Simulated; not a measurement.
# Se_P in GaP (F-43m), charge −1, part 2 of 2

Aim: the structure, spin and electronic states of Se_P in GaP (F-43m) with charge −1. The model is a cell of 54 host atoms with 1 P taken out and 1 Se put in.

Plane-wave PAW DFT, r2SCAN and HSE06; relaxation and single points of a defect supercell at fixed charge in a uniform background.

So far: Set-up; Relaxation, r2SCAN.

## 3. Levels and charges at this geometry

Level of this step: plane-wave PAW DFT, r2SCAN; single point of a supercell at fixed charge in a uniform background; PAW set soft_1.

This run also reports how far each state near the gap is spread.

The input, qm1.semi/input.yaml:

```yaml
crystal:
  checkpoint: "../qm1.relax.run"
  host: checkpoint
total_charge: -1
basis:
  ecutwfc: 500
  xc_grid: 2
hamiltonian:
  xc: r2scan
  pseudopotentials: { kind: paw, paw: { folder: soft_1 } }
kpoints:
  mp_grid: { grid: [2, 2, 2], shift: [0.5, 0.5, 0.5] }
scf:
  occupations: { method: fixed }
  max_iter: 60
output:
  forces: true
  charged_corrections:
    epsilon: 10.68
    static_epsilon: 12.72
    defect_position: [0.583333, 0.583333, 0.25]
  eigenvalues: true
  eigenstates: { localisation: true }
checkpoint:
  read: "../qm1.relax.run"
  write: "../qm1.semi.run"
  compress: false
  write_wavefunctions: false
  write_every: 100000
```

Started as:

```sh
$ dft run input.yaml --threads 32 --pin off --max-ram 84787MiB --backend cuda --events-out ev --progress --plain --runs-dir out --max-vram 78GiB
```

Numbers of over 12 decimals in the logs are rounded to 6 here.

Log:

```text
[...]
crystal.checkpoint: the structure is that of <dir>, a `relax` run, at its step 5: its result, under r2scan at a charge of -1 e; 54 atoms read, 0 with a starting moment; crystal.structure_sha256 for this input is
[...]
device memory: the entry about to start is reckoned to put 14.7 GiB on a device that reports 166.9 GiB free (of which the cap on the GPU budget leaves the run 78.0 GiB)
GPU FFT provider: cuFFT
GPU libraries: cuBLAS 13.8.1, cuFFT 12.4.0, cuSOLVER 12.3.2
GPU matrix products: emulated (plane waves: as basis.precision tells), large ones in fixed point in workspaces of 1.00 GiB
Crystal: 54 atoms, lattice volume = 1093.658 Å³
Basis set: ecut = 500 eV, 27725 PW (Γ), exchange–correlation on 180×180×180 points (8 copies of the dense FFT grid, shifted against one another)
Bands: 303, of which v1, the nominal top of the filled ones, is band 249 counted from 1 (248 counted from 0)
Symmetry: 1 space group operations
[...]
k-points: 4 of 8 (time reversal used)
[...]
Stability of the state it starts from, as read at its close in the unpolarized treatment: not read negative (Ritz values of 1 − χ₀K, real part plus size of imaginary part, from 0.96 to 1.2, by its mixing steps under no symmetry)
[...]
GPU buffer pool allocated for 729000 grid points (all kernels)
GPU transforms: local potential and band sums: pruned to the plane-wave sphere, on 90×90×90
[...]
SCF iter   1: F=—  HF=-127572.234046 eV  |Δ(HF+E_count)|=         —  Δρ=8.04e-7  dr2=5.68e-9  dr2_τ=7.15e-11  Hψ=2991
[...]
SCF iter   2: F=-127572.234046 eV  HF=-127572.234046 eV  |Δ(HF+E_count)|=   3.86e-9  Δρ=5.28e-7  dr2=2.51e-9  dr2_τ=2.62e-11  Hψ=2225
SCF 1 converged in 2 iterations: F = -127572.234046 eV  dr2 = 2.51e-9
[...]
SCF converged after 2 iterations
Free energy (F): -127572.234046 eV
[...]
Internal energy: -127572.234046 eV  (E = F + TS)
E sigma→0 (E₀):  -127572.234046 eV
Fermi energy:    8.911297 eV
[...]
--- Forces (eV/Å), atoms counted from 1 ---
  atom   1  Ga     0.00279217    -0.00139014    -0.00298701
  atom   2  P     -0.00260079     0.00045291    -0.00007476
  [... 4 atoms left out ...]
  [... 48 more lines of this table ...]
  max |Σ_I F_I| component: 7.32e-4 eV/Å
--- Charged-cell corrections in eV (Makov–Payne, q = -1.000 e, ε = 10.680 of the electrons, 12.720 with the ions) ---
[...]
E_corr1          = +0.188986  (monopole, q²α_M/2εL)
  F Makov-Payne    = n/a  (the rows are of the electrons' constant alone; dft place-levels tells what screens the charge)
[...]
--- Band table (eV) ---
[...]
```

It took 3.2 s on 1 × NVIDIA GB200 with 32 threads of Arm Neoverse V2, shared host; peak memory 1.9 GiB.

States next to the filling edge at the first k-point, on the run's own zero (eigenstates.tsv). The participation number counts the atoms that a state is spread over, of 54; bands count from 0.

```tsv
spin	band	energy (eV)	occupation	participation	largest share on	share
both	243	6.029	2.00	44.6	P52	0.04
both	244	6.194	2.00	44.7	P52	0.03
both	245	6.194	2.00	44.7	P52	0.03
both	246	6.758	2.00	41.9	P34	0.03
both	247	6.758	2.00	41.9	P42	0.03
both	248	8.843	2.00	31.1	Ga33	0.06
both	249	9.019	0.00	47.5	Ga25	0.04
both	250	9.072	0.00	53.4	Ga13	0.02
both	251	9.072	0.00	53.4	Ga49	0.02
both	252	9.238	0.00	39.6	Se26	0.06
both	253	9.366	0.00	43.7	Ga51	0.04
```

Under r2SCAN at the first k-point of a 2×2×2 shifted mesh, the highest filled state is spread over 31 of 54 atoms, and the lowest empty one, 0.18 eV above it, is spread over 48 of 54 atoms.

## 4. Single point on the relaxed structure, HSE06

Exact exchange opens the gap and lessens the self-interaction that spreads bound carriers; this run is a single point, since a relaxation would cost many times more. This run also reports how far each state near the gap is spread.

qm1.hybm/input.yaml, as its differences from qm1.semi/input.yaml of step 3:

```diff
@@ -5,6 +5,6 @@
 basis:
-  ecutwfc: 500
+  ecutwfc: 420
   xc_grid: 2
 hamiltonian:
-  xc: r2scan
+  xc: hse06
   pseudopotentials: { kind: paw, paw: { folder: soft_1 } }
@@ -24,4 +24,3 @@
 checkpoint:
-  read: "../qm1.relax.run"
-  write: "../qm1.semi.run"
+  write: "../qm1.hybm.run"
   compress: false
```

Log:

```text
[...]
davidson cushion auto → on  (no smearing: the cushion is to keep the highest requested band from converging to the state above it; pin scf.eigensolver.cushion to override)
[...]
Crystal: 54 atoms, lattice volume = 1093.658 Å³
Basis set: ecut = 420 eV, 21331 PW (Γ), exchange–correlation on 160×160×160 points (8 copies of the dense FFT grid, shifted against one another)
Bands: 303, of which v1, the nominal top of the filled ones, is band 249 counted from 1 (248 counted from 0)
Symmetry: 1 space group operations
[...]
k-points: 4 of 8 (time reversal used)
[...]
SCF iter   1: F=—  HF=-127277.530818 eV  |Δ(HF+E_count)|=         —  Δρ=4.44e-2  dr2=3.40e1  Hψ=3770
[...]
SCF iter   2: F=—  HF=-127278.118997 eV  |Δ(HF+E_count)|=   5.88e-1  Δρ=2.98e-2  dr2=3.85e1  Hψ=3620
[...]
SCF 3 converged in 10 iterations: F = -127300.760258 eV  dr2 = 6.46e-9
[...]
hybrid outer 2: dexx = +3.126e-5 eV, tail = 6.62e-7 eV, Δε = 4.29e-3 eV (about 1.21e-4 eV left of the loop's levels), ΔF = 6.02e-3 eV/Å (tail 9.01e-4)
hybrid SCF converged: 2 outer / 18 inner (+14 warm-up), last move |dexx| = 3.13e-5 eV, tail = 6.62e-7 eV
Stability not checked: this state was not tested for a lower state beside it, because the functional holds exact exchange (a hybrid, or Hartree-Fock), whose exchange loop this test does not read (fock_operator; see scf.lower_state_search)
Free energy (F): -127300.760252 eV
[...]
Internal energy: -127300.760252 eV  (E = F + TS)
E sigma→0 (E₀):  -127300.760252 eV
Fermi energy:    9.001750 eV
[...]
--- Forces (eV/Å), atoms counted from 1 ---
  atom   1  Ga    -0.00278900    -0.00714467    -0.00700960
  atom   2  P      0.00751075     0.01063285     0.00218267
  [... 4 atoms left out ...]
  [... 48 more lines of this table ...]
  max |Σ_I F_I| component: 8.16e-5 eV/Å
[...]
E_corr1          = +0.188986  (monopole, q²α_M/2εL)
[...]
--- Band table (eV) ---
[...]
```

Elapsed: 21 s, on 1 × NVIDIA GB200 with 32 threads; peak memory 4.1 GiB.

Under HSE06 at a 2×2×2 shifted mesh the largest force component on this structure is 0.02 eV/Å.

Under HSE06 at the first k-point of a 2×2×2 shifted mesh, the highest filled state is spread over 30 of 54 atoms, and the lowest empty one, 0.25 eV above it, is spread over 48 of 54 atoms.

From the caveats of place-levels on the HSE06 run of this state at a 2×2×2 shifted mesh, each cut to its opening words:

- charge −1: how wide its charge is, is not read beside other atoms or cores, and a band state would take no correction
- charge −1: a band-filling correction moves a carrier to the host's band edge, which changes its energy by -0.105 eV

## 5. Outcome

```json
{
  "charge": "−1",
  "total moment": "none, the run has no spin polarisation",
  "energy gained in the first finished relaxation of this state as set up": "1.38 eV, from the randomly displaced start",
  "largest displacement from the ideal sites (r2SCAN)": "0.19 Å",
  "neighbours of Se26 (r2SCAN)": "Ga 2.52, Ga 2.52, Ga 2.52, Ga 2.54, P 3.86, P 3.86, P 3.86, P 3.87, P 3.87, P 3.87, P 3.87, P 3.87, P 3.87, P 3.87 Å",
  "move of Se26 off its site": "0.01 Å",
  "highest filled state at the first k-point (r2SCAN, 2×2×2 shifted mesh)": "spread over 31 of 54 atoms",
  "lowest empty state at the first k-point (r2SCAN, 2×2×2 shifted mesh)": "0.18 eV above it, spread over 48 of 54 atoms",
  "highest filled state at the first k-point (HSE06, 2×2×2 shifted mesh)": "spread over 30 of 54 atoms",
  "lowest empty state at the first k-point (HSE06, 2×2×2 shifted mesh)": "0.25 eV above it, spread over 48 of 54 atoms"
}
```

At charge −1 the cell relaxes by 1.38 eV from its start (a figure that depends in part on that start) in its first finished relaxation; after the last one (r2SCAN) atoms stand up to 0.19 Å from the ideal sites; at the first k-point (r2SCAN, 2×2×2 shifted mesh) the highest filled state is spread over 31 of 54 atoms and the lowest empty one lies 0.18 eV above it. place-levels (HSE06) holds charge −1 at 0 μB, and puts (0/−1) at 2.35 eV (with band filling) above the valence top, with a gap of 2.29 eV. The energy fell by 1.380 eV from the randomly displaced start; against the sites as typed, Ga51 ends farthest off, by 0.19 Å, once the mean shift is taken out. Under r2SCAN at a 2×2×2 shifted mesh, the place-levels run that reads this state adds a band-filling term of -0.19 eV, which it does where it finds carriers beyond a band edge of the host. Under HSE06 at a 2×2×2 shifted mesh, the place-levels run that reads this state adds a band-filling term of -0.10 eV, which it does where it finds carriers beyond a band edge of the host. Limits (r2SCAN results): r2SCAN makes the gap too small and tends to spread out bound carriers.

[Logs are printed without paths, hosts, clocks, repeated set-up lines and the standing remarks that a program may print on its own settings, such as how far it seeks lower states.]

[Hosts, paths, dates, database ids (printed as entryN), source tags and the programs' standing remarks are cut or masked in the printed files.]

[A defect's name tells the site on which it was built; relaxed atoms can leave that site.]

[For some hosts the program warned that the k-mesh of the response run may be too coarse for force constants and the static dielectric constant; such warnings are not shown here.]
